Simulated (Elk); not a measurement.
# Dielectric function and optical constants of CsBr

Aim: the dielectric function of CsBr, and the optical constants that follow from it. The cell comes from an older database entry, whose edges can differ from later determinations, mostly by under a per cent.

Main program and level: Elk 11.2.3 (patched build); DFT, PBE, all-electron APW+lo, Dirac cores, scalar-relativistic bands, independent-particle optical response without local fields.

The database entry behind the starting cell differs from later determinations by our own check (0.1 to 0.3 % short, probably kX units), so it need not match the best structure at ambient conditions.

### Step 1. The starting structure

It takes space group Pm-3m (No. 221, cubic). Conventional cell: a = 4.286 Å, b = 4.286 Å, c = 4.286 Å, α = 90.00°, β = 90.00°, γ = 90.00°. Nearest to Cs lie 8 Br at 3.71 Å. Nearest to Br lie 8 Cs at 3.71 Å. Farther neighbours and most contacts between anions are not listed.

### Step 2. Ground state

The self-consistent density comes first; it also tells whether there is a gap, which decides the occupations and the need for a Drude term.

This step: DFT, PBE, all-electron APW+lo, Dirac cores, scalar-relativistic bands, ground state (Elk 11.2.3 (patched build)).

elk.in reads:

```
tasks
  0
  120

xctype
  20

nempty
  14

lorbcnd
  .true.

rgkmax
  7.0

swidth
  0.0018375

maxscl
  100

epsengy
  1e-05

sppath
  './'

avec
  8.099366170146 0.000000000000 0.000000000000
  0.000000000000 8.099366170146 0.000000000000
  0.000000000000 0.000000000000 8.099366170146

atoms
  2
  'Cs.in'
  1
  0.000000000000 0.000000000000 0.000000000000   0.000 0.000 0.000
  'Br.in'
  1
  0.500000000000 0.500000000000 0.500000000000   0.000 0.000 0.000

ngridk
  8 8 8
```

Started as:

```sh
$ OMP_NUM_THREADS=4 elk
```

Numbers of over 12 decimals in the logs are rounded to 6 here.

What it wrote:

```text
┌─────────────────────────┐
│ Elk code version 11.2.3 │
└─────────────────────────┘

All units are atomic (Hartree, Bohr, etc.)

┌─────────────────────────────────────────────────┐
│ Ground-state run starting from atomic densities │
└─────────────────────────────────────────────────┘

Lattice vectors :
   8.099366170       0.000000000       0.000000000
   0.000000000       8.099366170       0.000000000
   0.000000000       0.000000000       8.099366170

Reciprocal lattice vectors :
  0.7757625937       0.000000000       0.000000000
   0.000000000      0.7757625937       0.000000000
   0.000000000       0.000000000      0.7757625937

Unit cell volume      :    531.3162530
Brillouin zone volume :   0.4668598260

Muffin-tin inner radius fraction :   0.1000000000E-01

Nuclei treated as point charges

Species : 1 (Cs)
 parameters loaded from : Cs.in
 name : caesium
 nuclear charge    :   -55.00000000
 electronic charge :    55.00000000
 atomic mass :    242271.8146
 muffin-tin radius :    2.800000000
 number of radial points in muffin-tin :   1393
 inner part over the whole radius :   0.9975634425E-02
 number on inner part of muffin-tin    :    996
 approximate nuclear radius :   0.9115647269E-04
 number of mesh points to nuclear radius :    503
 atomic positions (lattice), magnetic fields (Cartesian) :
  1 :   0.00000000  0.00000000  0.00000000    0.00000000  0.00000000  0.00000000

Species : 2 (Br)
 parameters loaded from : Br.in
 name : bromine
 nuclear charge    :   -35.00000000
 electronic charge :    35.00000000
 atomic mass :    145656.0816
 muffin-tin radius :    2.400000000
 number of radial points in muffin-tin :    993
 inner part over the whole radius :   0.9934012010E-02
 number on inner part of muffin-tin    :    703
 approximate nuclear radius :   0.7858070945E-04
 number of mesh points to nuclear radius :    344
 atomic positions (lattice), magnetic fields (Cartesian) :
  1 :   0.50000000  0.50000000  0.50000000    0.00000000  0.00000000  0.00000000

Total number of atoms per unit cell :    2
Total muffin-tin volume :    149.8581584
 ratio of muffin-tin to unit cell volume :   0.2820507702

Spin treatment :
 spin-unpolarised

Number of Bravais lattice symmetries :   48
Number of crystal symmetries         :   48
Crystal has inversion symmetry
Real symmetric eigensolver will be used

k-point grid :      8     8     8
k-point offset :    0.000000000       0.000000000       0.000000000
k-point set is reduced with full crystal symmetry group
Total number of k-points :       35

Muffin-tin radius times maximum |G+k| :    7.000000000
 using average radius
Maximum |G+k| for APW functions       :    2.692307692
Maximum (1/2)|G+k|²                   :    3.624260355
Maximum |G| for potential and density :    12.00000000
Constant for pseudocharge density :    8
 order of it for each species :   15  15
 order of it for pair densities of each species (exact exchange by exxq0 0: 15) :   11   8
Radial integration step length :    1

G-vector grid sizes :     32    32    32
Number of G-vectors :    15515

Maximum angular momentum used for
 APW functions            :    8
 outer part of muffin-tin :    6
 inner part of muffin-tin :    2

Total nuclear charge    :   -90.00000000
Total core charge       :    54.00000000
Total valence charge    :    36.00000000
Total excess charge     :    0.000000000
Total electronic charge :    90.00000000

Effective Wigner radius, rₛ :    1.121176520

Number of empty states         :     28
Total number of valence states :     47
Total number of core states    :     54

Conduction state local-orbitals added automatically
Third-order local-orbitals added for an l without core states : F
Total number of local-orbitals :    131

Exchange-correlation functional :     20     0     0
 Perdew-Burke-Ernzerhof, Phys. Rev. Lett. 77, 3865 (1996)
 gradient requirement :    1
 generalised gradient approximation (GGA)

Smearing type :    3
 Fermi-Dirac
Smearing width :   0.1837500000E-02
Effective electronic temperature (K) :    580.2366081

Mixing type :    3
 Broyden mixing, J. Phys. A: Math. Gen. 17, L317 (1984)

Kohn-Sham potential initialised from atomic data

┌──────────────────────────────┐
│ Self-consistent loop started │
└──────────────────────────────┘

┌─────────────────┐
│ Loop number : 1 │
└─────────────────┘

Energies :
 Fermi                       :    -0.46413444621250E-01
 sum of occupied eigenvalues :     -6305.8345775598
 electron kinetic            :      10968.226757801
 core electron kinetic       :      10493.477423079
 Coulomb                     :     -21080.716857636
 Coulomb potential           :     -16893.568177358
 nuclear-nuclear             :     -935.00944742894
 electron-nuclear            :     -23410.988955623
 Hartree                     :      3265.2815454164
 Madelung                    :     -12633.932768957
 xc potential                :     -380.49315800182
 exchange                    :     -280.40794729324
 correlation                 :     -4.693601
 electron entropic           :    -0.43951283972617E-11
 total energy                :     -10397.591647880

Density of states at Fermi energy :   0.5442722888E-07
 (states/Hartree/unit cell)

Estimated indirect band gap :   0.1829190019
 from k-point 1 to k-point 1
Estimated direct band gap   :   0.1829190019
 at k-point 1

Charges :
 core                        :    54.00000000
 valence                     :    36.00000000
 interstitial                :    3.487012702
 muffin-tins (core leakage)
  species : 1 (Cs)
   atom 1                    :    52.90609183     (  0.1218878673E-04)
  species : 2 (Br)
   atom 1                    :    33.60689546     (  0.2270669566E-04)
 total in muffin-tins        :    86.51298730
 total calculated charge     :    89.99997040
 total charge                :    90.00000000
 error                       :   0.2959987327E-04

┌─────────────────┐
│ Loop number : 2 │
└─────────────────┘

Energies :
 Fermi                       :    -0.44989370566759E-01
 sum of occupied eigenvalues :     -6305.7540952709
 electron kinetic            :      10967.664115875
 core electron kinetic       :      10493.127639943
 Coulomb                     :     -21080.712491190
 Coulomb potential           :     -16893.552943131
 nuclear-nuclear             :     -935.00944742894
 electron-nuclear            :     -23410.994292691
 Hartree                     :      3265.2912489303
 Madelung                    :     -12633.936019625
 xc potential                :     -379.86526801538
 exchange                    :     -280.40764228706
 correlation                 :     -4.693615
 electron entropic           :    -0.43959754116575E-11
 total energy                :     -10398.149632127

Density of states at Fermi energy :   0.5443410199E-07
 (states/Hartree/unit cell)

Estimated indirect band gap :   0.1825994829
 from k-point 1 to k-point 1
Estimated direct band gap   :   0.1825994829
 at k-point 1

Charges :
 core                        :    54.00000000
 valence                     :    36.00000000
 interstitial                :    3.487272848
 muffin-tins (core leakage)
  species : 1 (Cs)
   atom 1                    :    52.90788508     (  0.1218375775E-04)
  species : 2 (Br)
   atom 1                    :    33.60484207     (  0.2271560886E-04)
 total in muffin-tins        :    86.51272715
 total calculated charge     :    89.99997035
 total charge                :    90.00000000
 error                       :   0.2964806184E-04

RMS change in Kohn-Sham potential (target) :   0.1524319520     (  0.1000000000E-05)
Absolute change in total energy (target)   :   0.5579842463     (  0.1000000000E-04)

[... 14 loops left out ...]

┌──────────────────┐
│ Loop number : 17 │
└──────────────────┘

Energies :
 Fermi                       :     0.95775896881661E-01
 sum of occupied eigenvalues :     -6295.7906604853
 electron kinetic            :      10968.298422336
 core electron kinetic       :      10492.891380672
 Coulomb                     :     -21080.258767564
 Coulomb potential           :     -16892.204370438
 nuclear-nuclear             :     -935.00944742894
 electron-nuclear            :     -23411.295546680
 Hartree                     :      3266.0462265445
 Madelung                    :     -12634.156582345
 xc potential                :     -371.88471238326
 exchange                    :     -280.40339598369
 correlation                 :     -4.694820
 electron entropic           :    -0.43923890780897E-11
 total energy                :     -10397.058561017

Density of states at Fermi energy :   0.5442442508E-07
 (states/Hartree/unit cell)

Estimated indirect band gap :   0.1675189357
 from k-point 1 to k-point 1
Estimated direct band gap   :   0.1675189357
 at k-point 1

Charges :
 core                        :    54.00000000
 valence                     :    36.00000000
 interstitial                :    3.466248486
 muffin-tins (core leakage)
  species : 1 (Cs)
   atom 1                    :    53.02494102     (  0.1204182644E-04)
  species : 2 (Br)
   atom 1                    :    33.50881050     (  0.2293625456E-04)
 total in muffin-tins        :    86.53375151
 total calculated charge     :    89.99996756
 total charge                :    90.00000000
 error                       :   0.3244485987E-04

RMS change in Kohn-Sham potential (target) :   0.5799769374E-08 (  0.1000000000E-05)
Absolute change in total energy (target)   :   0.2910626790E-05 (  0.1000000000E-04)

Convergence targets achieved

┌──────────────────┐
│ Loop number : 18 │
└──────────────────┘

Energies :
 Fermi                       :     0.95775894987612E-01
 sum of occupied eigenvalues :     -6295.7906604633
 electron kinetic            :      10968.298422382
 core electron kinetic       :      10492.891380675
 Coulomb                     :     -21080.258767579
 Coulomb potential           :     -16892.204370457
 nuclear-nuclear             :     -935.00944742894
 electron-nuclear            :     -23411.295546686
 Hartree                     :      3266.0462265351
 Madelung                    :     -12634.156582351
 xc potential                :     -371.88471238818
 exchange                    :     -280.40339598301
 correlation                 :     -4.694820
 electron entropic           :    -0.43923890780897E-11
 total energy                :     -10397.058560985

Density of states at Fermi energy :   0.5442442425E-07
 (states/Hartree/unit cell)

Estimated indirect band gap :   0.1675189357
 from k-point 1 to k-point 1
Estimated direct band gap   :   0.1675189357
 at k-point 1

Charges :
 core                        :    54.00000000
 valence                     :    36.00000000
 interstitial                :    3.466248491
 muffin-tins (core leakage)
  species : 1 (Cs)
   atom 1                    :    53.02494101     (  0.1204182476E-04)
  species : 2 (Br)
   atom 1                    :    33.50881050     (  0.2293625647E-04)
 total in muffin-tins        :    86.53375151
 total calculated charge     :    89.99996756
 total charge                :    90.00000000
 error                       :   0.3244484955E-04

┌──────────────────────────────┐
│ Self-consistent loop stopped │
└──────────────────────────────┘

Wrote STATE.OUT
```

It took 11 s on 4 threads of Arm Neoverse V2, shared host; peak memory 0.12 GiB; 34 s of CPU time.

Read-outs, printed or worked out from the files:

| Item | Value |
| --- | --- |
| total energy | -10397 Ha |
| Fermi energy | 2.606 eV |
| DOS at the Fermi level | 2.00e-9 states/eV/cell |
| gap on the k-mesh | 4.558 eV |
| direct gap on the mesh | 4.558 eV |

There is a gap, 4.56 eV on this mesh (points off the mesh can give less), so no carriers' term is needed.

(Part 1 of 2 ends here.)

[Machine, clock and banner lines and Python warnings are left out of the logs.]

[Logs are printed without paths, hosts, clocks, repeated set-up lines and the standing remarks that a program may print on its own settings, such as how far it seeks lower states.]

[Hosts, paths, dates, database ids (printed as entryN), source tags and the programs' standing remarks are cut or masked in the printed files.]
